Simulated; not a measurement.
# Charge state 0 of Ca_Si in Si3N4 (P6_3/m)

Aim: the structure, spin and electronic states of Ca_Si in Si3N4 (P6_3/m) with charge 0. The model is a cell of 126 host atoms with 1 Si taken out and 1 Ca put in.

Program: an electronic-structure code. Level of theory: plane-wave PAW DFT, PBEsol; relaxation and single points of a defect supercell. Results are calculated unless marked as measured.

**1. The structure**

The cell holds 126 atoms: 53 Si, 72 N and 1 Ca. Its edges and angles: a = 13.206 Å, b = 13.206 Å, c = 8.731 Å, α = 90.0°, β = 90.0°, γ = 120.0°. It derives from Si3N4 (space group P6_3/m). Nearest the centre at fractional (0.353, 0.473, 0.583): Ca44 at 0.00 Å, N62 at 1.73 Å, N113 at 1.74 Å, N71 at 1.74 Å, N67 at 1.74 Å, Si86 at 2.91 Å, Si2 at 2.91 Å, Si56 at 3.00 Å.

Screening for the image-charge correction: ε∞ = (4.29, 4.29, 4.37), ε0 = (8.29, 8.29, 8.25), from a response run on this crystal (DFPT, PBEsol) at that run's own cell.

The cell's shortest repeat is 8.7 Å.

**2. Geometry, PBEsol**

Random displacements of about 0.05 Å break the site symmetry at the start, so that the relaxation can reach a distorted minimum if there is one. Forces are taken at one point at (¼, ¼, ¼).

A first try with fixed occupations did not converge (60 cycles in all, 1.9 min). This run has a Fermi–Dirac width of 0.01 eV.

The input, q0.relax_smeared/input.yaml:

```yaml
crystal:
  lattice:
    - [11.43668588, 6.60297367, 0.0]
    - [-11.43668588, 6.60297367, 0.0]
    - [0.0, 0.0, 2.91025578]
  atoms:
    - { symbol: Si, position: [0.01950046, 0.80655545, 0.75] }
    - { symbol: Si, position: [0.3528338, 0.47322211, 0.75] }
    - { symbol: Si, position: [0.68616713, 0.13988878, 0.75] }
    - { symbol: Si, position: [0.21294502, 0.01950046, 0.25] }
    - { symbol: Si, position: [0.54627835, 0.68616713, 0.25] }
    - { symbol: Si, position: [0.87961168, 0.3528338, 0.25] }
    - { symbol: Si, position: [0.13988878, 0.45372165, 0.25] }
    - { symbol: Si, position: [0.47322211, 0.12038832, 0.25] }
    - { symbol: Si, position: [0.80655545, 0.78705498, 0.25] }
    - { symbol: Si, position: [0.19344455, 0.21294502, 0.75] }
    - { symbol: Si, position: [0.52677789, 0.87961168, 0.75] }
    - { symbol: Si, position: [0.86011122, 0.54627835, 0.75] }
    - { symbol: Si, position: [0.12038832, 0.6471662, 0.75] }
    - { symbol: Si, position: [0.45372165, 0.31383287, 0.75] }
    - { symbol: Si, position: [0.78705498, 0.98049954, 0.75] }
    - { symbol: Si, position: [0.31383287, 0.86011122, 0.25] }
    - { symbol: Si, position: [0.6471662, 0.52677789, 0.25] }
    - { symbol: Si, position: [0.98049954, 0.19344455, 0.25] }
    - { symbol: "N", position: [0.0, 0.66666667, 0.75] }
    - { symbol: "N", position: [0.33333333, 0.33333333, 0.75] }
    - { symbol: "N", position: [0.66666667, 0.0, 0.75] }
    - { symbol: "N", position: [0.0, 0.33333333, 0.25] }
    - { symbol: "N", position: [0.33333333, 0.0, 0.25] }
    - { symbol: "N", position: [0.66666667, 0.66666667, 0.25] }
    - { symbol: "N", position: [0.21345843, 0.45653274, 0.75] }
    - { symbol: "N", position: [0.54679176, 0.12319941, 0.75] }
    - { symbol: "N", position: [0.8801251, 0.78986608, 0.75] }
    - { symbol: "N", position: [0.09025902, 0.8801251, 0.25] }
    - { symbol: "N", position: [0.42359235, 0.54679176, 0.25] }
    - { symbol: "N", position: [0.75692569, 0.21345843, 0.25] }
    - { symbol: "N", position: [0.12319941, 0.57640765, 0.25] }
    - { symbol: "N", position: [0.45653274, 0.24307431, 0.25] }
    - { symbol: "N", position: [0.78986608, 0.90974098, 0.25] }
    - { symbol: "N", position: [0.21013392, 0.09025902, 0.75] }
    - { symbol: "N", position: [0.54346726, 0.75692569, 0.75] }
    - { symbol: "N", position: [0.87680059, 0.42359235, 0.75] }
    - { symbol: "N", position: [0.1198749, 0.21013392, 0.25] }
    - { symbol: "N", position: [0.45320824, 0.87680059, 0.25] }
    - { symbol: "N", position: [0.78654157, 0.54346726, 0.25] }
    - { symbol: "N", position: [0.24307431, 0.78654157, 0.75] }
    - { symbol: "N", position: [0.57640765, 0.45320824, 0.75] }
    - { symbol: "N", position: [0.90974098, 0.1198749, 0.75] }
  supercell: [1, 1, 3]
  defects: [{ substitution: { at: 43, symbol: Ca } }]
basis:
  ecutwfc: 420
  xc_grid: 2
hamiltonian:
  xc: pbesol
  pseudopotentials: { kind: paw, paw: { folder: soft_1 }, xc_functional: pbe }
kpoints:
  mp_grid: { grid: [1, 1, 1], shift: [0.25, 0.25, 0.25] }
scf:
  occupations: { method: fermi_dirac, width: 0.01 }
  max_iter: 60
output:
  forces: true
  charged_corrections: { epsilon: [4.29, 4.29, 4.37], static_epsilon: [8.29, 8.29, 8.25] }
relax:
  f_tol: 0.02
  max_steps: 80
  random_displacement: { amplitude: 0.05, seed: 4464 }
checkpoint:
  write: "../q0.relax_smeared.run"
  compress: false
  write_wavefunctions: true
  write_every: 100000
```

The run is started by

```console
$ dft run input.yaml --threads 4 --pin off --max-ram 15073MiB --backend cpu --events-out ev --progress --plain --runs-dir out
```

Numbers of over 12 decimals in the logs are rounded to 6 here.

The log of the run:

```text
[... repeated set-up lines and file paths are left out, and long positions are rounded to six places ...]
Engine: dft, x86_64-unknown-linux-gnu
Pseudopotentials: kind: paw
Pseudopotential: Si, paw, valence charge 4, recommended cutoff 420 eV (normal), soft_1/Si.paw
Pseudopotential: N, paw, valence charge 5, recommended cutoff 420 eV (normal), soft_1/N.paw
Pseudopotential: Ca, paw, valence charge 10, recommended cutoff 420 eV (normal), soft_1/Ca.paw
Functional definition: PBEsol
  exchange = pbesol_x
  correlation = pbesol_c
Crystal: 126 atoms, lattice volume = 1318.628 Å³
Basis set: ecut = 420 eV, 25805 PW (Γ), exchange–correlation on 180×180×120 points (8 copies of the dense FFT grid, shifted against one another)
Bands: 417, of which v1, the nominal top of the filled ones, is band 291 counted from 1 (290 counted from 0)
Symmetry: 1 space group operations
k-points: 1
Non-local potential: Si, projectors of the file, l = 0: 2, l = 1: 2, l = 2: 1
Non-local potential: N, projectors of the file, l = 0: 2, l = 1: 2, l = 2: 1
Non-local potential: Ca, projectors of the file, l = 0: 3, l = 1: 2, l = 2: 2
PAW form: soft (Blöchl's): semilocal exchange-correlation on the pseudo side does not see the compensation charge
PAW frozen core: Si, regenerated for the run's functional, and the local potential with it (the file was generated under x = pbe(κ = 0.804, μ = 0.219515), c = pbe(β = 0.066725))
PAW frozen core: N, regenerated for the run's functional, and the local potential with it (the file was generated under x = pbe(κ = 0.804, μ = 0.219515), c = pbe(β = 0.066725))
PAW frozen core: Ca, regenerated for the run's functional, and the local potential with it (the file was generated under x = pbe(κ = 0.804, μ = 0.219515), c = pbe(β = 0.066725))
PAW one-centre angular grid: Si, 110 points (default); XC on 64 Gauss nodes
PAW one-centre angular grid: N, 110 points (default); XC on 64 Gauss nodes
PAW one-centre angular grid: Ca, 110 points (default); XC on 64 Gauss nodes
Initial density: superposition of atomic densities (chi_scale 0.1, normalization cell, long waves kept (reshape's long-wave potential 0.38 eV rms))
Initial wavefunctions: pseudopotential atomic-orbital guess
Functional: x = pbesol(κ = 0.804, μ = 0.123457), c = pbesol(β = 0.046)
SCF iter   1: F=—  HF=-62231.841885 eV  |F-HF|=—  |Δ(HF+E_count)|=         —  Δρ=1.49e-1  dr2=3.66e2  ethr=3.10e-3  ⟨swp⟩=12.0  Hψ=2323  notcnv=0  defer=78
preconditioner: auto → Resta (q_TF=auto, 2.381 Å⁻¹)  ε∞=3.6  [insulator: Δε(μ)=0.113 eV  Ē_g=15.053 eV  σ=0.010 eV  W_gap=0.99  n_scr=282 (ndim 8)  ℏωp=24.5 eV  f_vac=0.010  D(μ)=1.42/eV (n_scr^D=0)  ε∞_Penn≈3.6]
SCF iter   2: F=—  HF=-62134.479590 eV  |F-HF|=—  |Δ(HF+E_count)|=    9.74e1  Δρ=5.85e-2  dr2=6.46e1  ethr=3.10e-3  ⟨swp⟩=5.0  Hψ=998  notcnv=0  defer=121
SCF iter   3: F=—  HF=-62119.657335 eV  |F-HF|=—  |Δ(HF+E_count)|=    1.48e1  Δρ=2.21e-2  dr2=5.30e0  ethr=3.10e-3  ⟨swp⟩=4.0  Hψ=1078  notcnv=0  defer=121
SCF iter   4: F=—  HF=-62119.093086 eV  |F-HF|=—  |Δ(HF+E_count)|=   5.64e-1  Δρ=1.59e-2  dr2=5.02e0  ethr=9.10e-4  ⟨swp⟩=3.0  Hψ=595  notcnv=0  defer=121
SCF iter   5: F=—  HF=-62118.870346 eV  |F-HF|=—  |Δ(HF+E_count)|=   2.23e-1  Δρ=7.58e-3  dr2=9.77e-1  ethr=8.63e-4  ⟨swp⟩=2.0  Hψ=483  notcnv=0  defer=121
SCF iter   6: F=—  HF=-62118.826259 eV  |F-HF|=—  |Δ(HF+E_count)|=   4.41e-2  Δρ=4.51e-3  dr2=1.59e-1  ethr=1.68e-4  ⟨swp⟩=2.0  Hψ=300  notcnv=0  defer=121
SCF iter   7: F=—  HF=-62118.829011 eV  |F-HF|=—  |Δ(HF+E_count)|=   2.75e-3  Δρ=4.10e-3  dr2=1.89e-1  ethr=2.74e-5  ⟨swp⟩=4.0  Hψ=596  notcnv=0  defer=121
SCF iter   8: F=—  HF=-62118.826406 eV  |F-HF|=—  |Δ(HF+E_count)|=   2.60e-3  Δρ=9.33e-4  dr2=1.02e-2  ethr=2.74e-5  ⟨swp⟩=1.0  Hψ=296  notcnv=0  defer=121
SCF iter   9: F=—  HF=-62118.828894 eV  |F-HF|=—  |Δ(HF+E_count)|=   2.49e-3  Δρ=7.96e-4  dr2=1.39e-2  ethr=1.75e-6  ⟨swp⟩=3.0  Hψ=593  notcnv=0  defer=121
SCF iter  10: F=—  HF=-62118.830240 eV  |F-HF|=—  |Δ(HF+E_count)|=   1.35e-3  Δρ=7.88e-4  dr2=6.25e-3  ethr=1.75e-6  ⟨swp⟩=1.0  Hψ=296  notcnv=0  defer=121
SCF iter  11: F=—  HF=-62118.829955 eV  |F-HF|=—  |Δ(HF+E_count)|=   2.85e-4  Δρ=5.89e-4  dr2=3.91e-3  ethr=1.07e-6  ⟨swp⟩=1.0  Hψ=417  notcnv=0  defer=121
SCF iter  12: F=—  HF=-62118.830073 eV  |F-HF|=—  |Δ(HF+E_count)|=   1.18e-4  Δρ=1.83e-4  dr2=3.90e-4  ethr=6.72e-7  ⟨swp⟩=1.0  Hψ=296  notcnv=0  defer=121
SCF iter  13: F=—  HF=-62118.830102 eV  |F-HF|=—  |Δ(HF+E_count)|=   2.97e-5  Δρ=3.25e-5  dr2=1.68e-5  ethr=6.70e-8  ⟨swp⟩=1.0  Hψ=296  notcnv=0  defer=121
SCF iter  14: F=-62118.830103 eV  HF=-62118.830105 eV  |F-HF|=1.21e-6  |Δ(HF+E_count)|=   2.15e-6  Δρ=1.09e-5  dr2=1.59e-6  ethr=1.72e-9  ⟨swp⟩=3.0  Hψ=1004  notcnv=0
SCF 1 converged in 14 iterations: F = -62118.830103 eV  dr2 = 1.59e-6
  greatest PAW one-centre occupation: 0.997 electrons in one spin orbital (limit 2), on the Ca atom at site 43 (counted from 0), in its partial waves of l = 0
relax step   1: F+E_penalty+E_count = -62118.83010338 eV  Δ(F+E_penalty+E_count) = +0.000e0 eV  max|allowed force component| = 9.221e0 eV/Å  Δτ_max = 0.0000 Å  (14 SCF iters, dr2 threshold 1.00e-5 eV, accepted)
[... the SCF cycles and remarks between the steps are left out from here to the last step ...]
relax step   2: F+E_penalty+E_count = -62125.91381325 eV  Δ(F+E_penalty+E_count) = -7.084e0 eV  max|allowed force component| = 5.069e0 eV/Å  Δτ_max = 0.1593 Å  (12 SCF iters, dr2 threshold 1.00e-4 eV, accepted)
relax step   3: F+E_penalty+E_count = -62129.57826733 eV  Δ(F+E_penalty+E_count) = -3.664e0 eV  max|allowed force component| = 6.952e-1 eV/Å  Δτ_max = 0.1979 Å  (10 SCF iters, dr2 threshold 1.00e-4 eV, accepted)
relax step   4: F+E_penalty+E_count = -62129.76692194 eV  Δ(F+E_penalty+E_count) = -1.887e-1 eV  max|allowed force component| = 3.093e-1 eV/Å  Δτ_max = 0.0631 Å  (10 SCF iters, dr2 threshold 3.02e-5 eV, accepted)
relax step   5: F+E_penalty+E_count = -62129.77919892 eV  Δ(F+E_penalty+E_count) = -1.228e-2 eV  max|allowed force component| = 3.119e-1 eV/Å  Δτ_max = 0.1259 Å  (10 SCF iters, dr2 threshold 5.98e-6 eV, accepted)
relax step   6: F+E_penalty+E_count = -62129.82225401 eV  Δ(F+E_penalty+E_count) = -4.306e-2 eV  max|allowed force component| = 1.496e-1 eV/Å  Δτ_max = 0.0678 Å  (8 SCF iters, dr2 threshold 1.92e-5 eV, accepted)
relax step   7: F+E_penalty+E_count = -62129.86502707 eV  Δ(F+E_penalty+E_count) = -4.277e-2 eV  max|allowed force component| = 2.839e-1 eV/Å  Δτ_max = 0.1415 Å  (10 SCF iters, dr2 threshold 5.16e-6 eV, accepted)
relax step   8: F+E_penalty+E_count = -62129.88176030 eV  Δ(F+E_penalty+E_count) = -1.673e-2 eV  max|allowed force component| = 1.616e-1 eV/Å  Δτ_max = 0.0976 Å  (10 SCF iters, dr2 threshold 1.86e-5 eV, accepted)
relax step   9: F+E_penalty+E_count = -62129.88060970 eV  Δ(F+E_penalty+E_count) = +1.151e-3 eV  max|allowed force component| = 1.309e-1 eV/Å  Δτ_max = 0.0314 Å  (8 SCF iters, dr2 threshold 8.47e-6 eV, rejected (line search))
relax step  10: F+E_penalty+E_count = -62129.88710823 eV  Δ(F+E_penalty+E_count) = -5.348e-3 eV  max|allowed force component| = 4.792e-2 eV/Å  Δτ_max = 0.0157 Å  (12 SCF iters, accepted)
relax step  11: F+E_penalty+E_count = -62129.88795751 eV  Δ(F+E_penalty+E_count) = -8.493e-4 eV  max|allowed force component| = 2.673e-2 eV/Å  Δτ_max = 0.0121 Å  (10 SCF iters, accepted)
relax step  12: F+E_penalty+E_count = -62129.88806069 eV  Δ(F+E_penalty+E_count) = -1.032e-4 eV  max|allowed force component| = 2.571e-2 eV/Å  Δτ_max = 0.0078 Å  (9 SCF iters, accepted)
SCF iter   1: F=—  HF=-62129.888978 eV  |F-HF|=—  |Δ(HF+E_count)|=         —  Δρ=1.51e-4  dr2=2.79e-4  ethr=4.37e-7  ⟨swp⟩=4.0  Hψ=974  notcnv=0  defer=120
SCF iter   2: F=—  HF=-62129.888921 eV  |F-HF|=—  |Δ(HF+E_count)|=   5.73e-5  Δρ=1.03e-4  dr2=1.76e-4  ethr=4.80e-8  ⟨swp⟩=2.0  Hψ=770  notcnv=0  defer=120
SCF iter   3: F=—  HF=-62129.888919 eV  |F-HF|=—  |Δ(HF+E_count)|=   2.27e-6  Δρ=9.79e-5  dr2=2.50e-4  ethr=3.02e-8  ⟨swp⟩=2.0  Hψ=516  notcnv=0  defer=120
SCF iter   4: F=—  HF=-62129.888935 eV  |F-HF|=—  |Δ(HF+E_count)|=   1.60e-5  Δρ=1.64e-4  dr2=7.74e-4  ethr=3.02e-8  ⟨swp⟩=2.0  Hψ=516  notcnv=0  defer=120  recentre
SCF iter   5: F=—  HF=-62129.888875 eV  |F-HF|=—  |Δ(HF+E_count)|=   5.99e-5  Δρ=5.71e-5  dr2=8.39e-5  ethr=3.02e-8  ⟨swp⟩=2.0  Hψ=516  notcnv=0  defer=120
SCF iter   6: F=—  HF=-62129.888152 eV  |F-HF|=—  |Δ(HF+E_count)|=   7.23e-4  Δρ=1.47e-5  dr2=4.26e-6  ethr=1.44e-8  ⟨swp⟩=1.0  Hψ=297  notcnv=0  defer=120
SCF iter   7: F=—  HF=-62129.888152 eV  |F-HF|=—  |Δ(HF+E_count)|=   2.12e-7  Δρ=4.65e-6  dr2=2.14e-7  ethr=7.32e-10  ⟨swp⟩=2.0  Hψ=299  notcnv=0  defer=120
SCF iter   8: F=-62129.888152 eV  HF=-62129.888152 eV  |F-HF|=2.47e-10  |Δ(HF+E_count)|=   6.71e-9  Δρ=1.59e-6  dr2=2.60e-8  ethr=1.72e-11  ⟨swp⟩=4.0  Hψ=1293  notcnv=0
SCF 13 converged in 8 iterations: F = -62129.888152 eV  dr2 = 2.60e-8
relax step  13: F+E_penalty+E_count = -62129.88815207 eV  Δ(F+E_penalty+E_count) = -9.137e-5 eV  max|allowed force component| = 7.450e-3 eV/Å  Δτ_max = 0.0036 Å  (8 SCF iters, accepted)
NSCF: frozen V_eff on 1 k-points
the band table was solved once a step of the walk had ended and its energy, with any forces and stress, was formed, with the checks that follow a solve (1901 applications of the Hamiltonian). They found nothing against the state; [...]
SCF converged after 8 iterations
Free energy (F): -62129.888152 eV
Harris-Foulkes:  -62129.888152 eV  (|F-HF|=2.47e-10)
Internal energy: -62129.887217 eV  (E = F + TS)
E sigma→0 (E₀):  -62129.887684 eV
Entropy (-TS):   -0.000935 eV (-0.007 meV/atom)
Fermi energy:    8.043859 eV
--- Per-component energies (eV) ---
  E_band       = 397.949658
  E_kinetic    = 12186.138863
  E_local      = -18958.725692  (includes V_loc(G=0)·N_el)
  E_nonlocal   = 3751.679774
  E_hartree    = 6670.158826
  E_xc         = -7451.466148
  E_vxc        = -8250.388141  (∫ρ·V_xc dr)
  E_paw        = -36143.268594  (= ΣΔE_a)
  E_vpaw       = -1671.136345  (= ΣTr[D̂ρ^β])
  E_aug_tail   = 0.064782  (compensation charges beyond the density's cutoff)
  E_ewald      = -22188.283653
  E_core_change = 3.814626  (= ΣΔE_core)
  E_smearing   = -0.000935  (= −TS)
  E_closure    = -0.000000  (closes the sum)
  Σ components = -62129.888152   (vs F -62129.888152, Δ=0.00e0)
--- Forces (eV/Å), atoms counted from 1 ---
  atom   1  Si    -0.00040253     0.00118835     0.00144365
  atom   2  Si     0.00202740    -0.00006787     0.00332428
  [... 41 atoms left out ...]
  atom  44  Ca     0.00171845     0.00015964    -0.00153421
  [... 2 atoms left out ...]
  atom  47  Si     0.00058335    -0.00075369    -0.00109742
  [... 4 atoms left out ...]
  atom  52  Si     0.00190790     0.00014719    -0.00745026
  [... 3 atoms left out ...]
  atom  56  Si    -0.00160601    -0.00053182    -0.00366567
  [... 5 atoms left out ...]
  atom  62  N     -0.00030635     0.00033348     0.00165232
  [... 4 atoms left out ...]
  atom  67  N     -0.00126168    -0.00029540    -0.00102528
  [... 3 atoms left out ...]
  atom  71  N     -0.00116327    -0.00242938     0.00119469
  [... 14 atoms left out ...]
  atom  86  Si    -0.00127208     0.00146421     0.00226767
  [... 26 atoms left out ...]
  atom 113  N     -0.00012856     0.00167386     0.00063600
  [... 13 atoms left out ...]
  max |Σ_I F_I| component: 4.39e-5 eV/Å
--- Band table (eV) ---
  k-point 0: bands = ["-28.6235", "-10.4071", "-10.3867", "-10.2040", [... 409 left out ...] "17.1441", "17.1784", "17.1924", "17.2473"]
--- Relaxed structure (13 steps of the walk, 12 accepted, 0 SCFs on fresh bases) ---
  F+E_penalty+E_count = -62129.88815207 eV   max|allowed force component| = 7.450e-3 eV/Å
  atoms:
    - { symbol: Si, position: [0.017558, 0.804728, 0.248137] }
    - { symbol: Si, position: [0.353648, 0.478340, 0.247848] }
    [... 41 atoms left out ...]
    - { symbol: Ca, position: [0.360450, 0.456654, 0.584087] }
    [... 2 atoms left out ...]
    - { symbol: Si, position: [0.552651, 0.693259, 0.412151] }
    [... 4 atoms left out ...]
    - { symbol: Si, position: [0.180301, 0.194858, 0.583658] }
    [... 3 atoms left out ...]
    - { symbol: Si, position: [0.460229, 0.304125, 0.583459] }
    [... 5 atoms left out ...]
    - { symbol: N, position: [0.324174, 0.280361, 0.582462] }
    [... 4 atoms left out ...]
    - { symbol: N, position: [0.195713, 0.453692, 0.583886] }
    [... 3 atoms left out ...]
    - { symbol: N, position: [0.439752, 0.559543, 0.388988] }
    [... 14 atoms left out ...]
    - { symbol: Si, position: [0.353385, 0.478445, 0.919749] }
    [... 26 atoms left out ...]
    - { symbol: N, position: [0.439649, 0.559759, 0.778829] }
    [... 13 atoms left out ...]
```

It took 7.4 min on 4 threads of Intel Xeon Platinum 8259CL at 2.50GHz (Skylake/Cascade Lake), shared host; peak memory 3.2 GiB; 27 min of CPU time.

The steps of the relaxation:

```tsv
step	energy less that of the first step (eV)	largest force component (eV/Å)
1	0.0000	9.2211
2	-7.0837	5.0695
3	-10.7482	0.6952
4	-10.9368	0.3093
5	-10.9491	0.3119
6	-10.9922	0.1496
7	-11.0349	0.2839
8	-11.0517	0.1616
9	-11.0505	0.1309
10	-11.0570	0.0479
11	-11.0579	0.0267
12	-11.0580	0.0257
13	-11.0580	0.0075
```

Relaxation step 9 was tried and not accepted.

The atoms that moved most (Å, from the sites as typed, ahead of the random displacement, the mean shift of all atoms taken out):

```tsv
atom	dx	dy	dz	length
N62	0.504	-0.404	-0.012	0.646
N113	0.038	0.198	0.248	0.319
N71	0.041	0.197	-0.246	0.318
N76	0.003	-0.304	0.003	0.304
Ca44	0.279	-0.053	0.002	0.284
N67	-0.168	-0.130	0.001	0.212
Si52	0.059	-0.200	-0.001	0.208
Si56	0.188	-0.015	-0.003	0.189
```

The largest force component ends at 0.0075 eV/Å, within the tolerance of 0.02 eV/Å. The energy fell by 11.06 eV, counted from the randomly displaced start.

Neighbours of Ca44 at the end:

```tsv
atom	distance (Å)
N113	2.101
N71	2.103
N62	2.129
N67	2.156
N83	2.777
Si56	2.907
Si86	2.951
Si2	2.955
```

(Part 1 of 2 ends here.)

[Logs are printed without paths, hosts, clocks, repeated set-up lines and the standing remarks that a program may print on its own settings, such as how far it seeks lower states.]

[Hosts, paths, dates, database ids (printed as entryN), source tags and the programs' standing remarks are cut or masked in the printed files.]

[A defect's name tells the site on which it was built; relaxed atoms can leave that site.]

[For some hosts the program warned that the k-mesh of the response run may be too coarse for force constants and the static dielectric constant; such warnings are not shown here.]
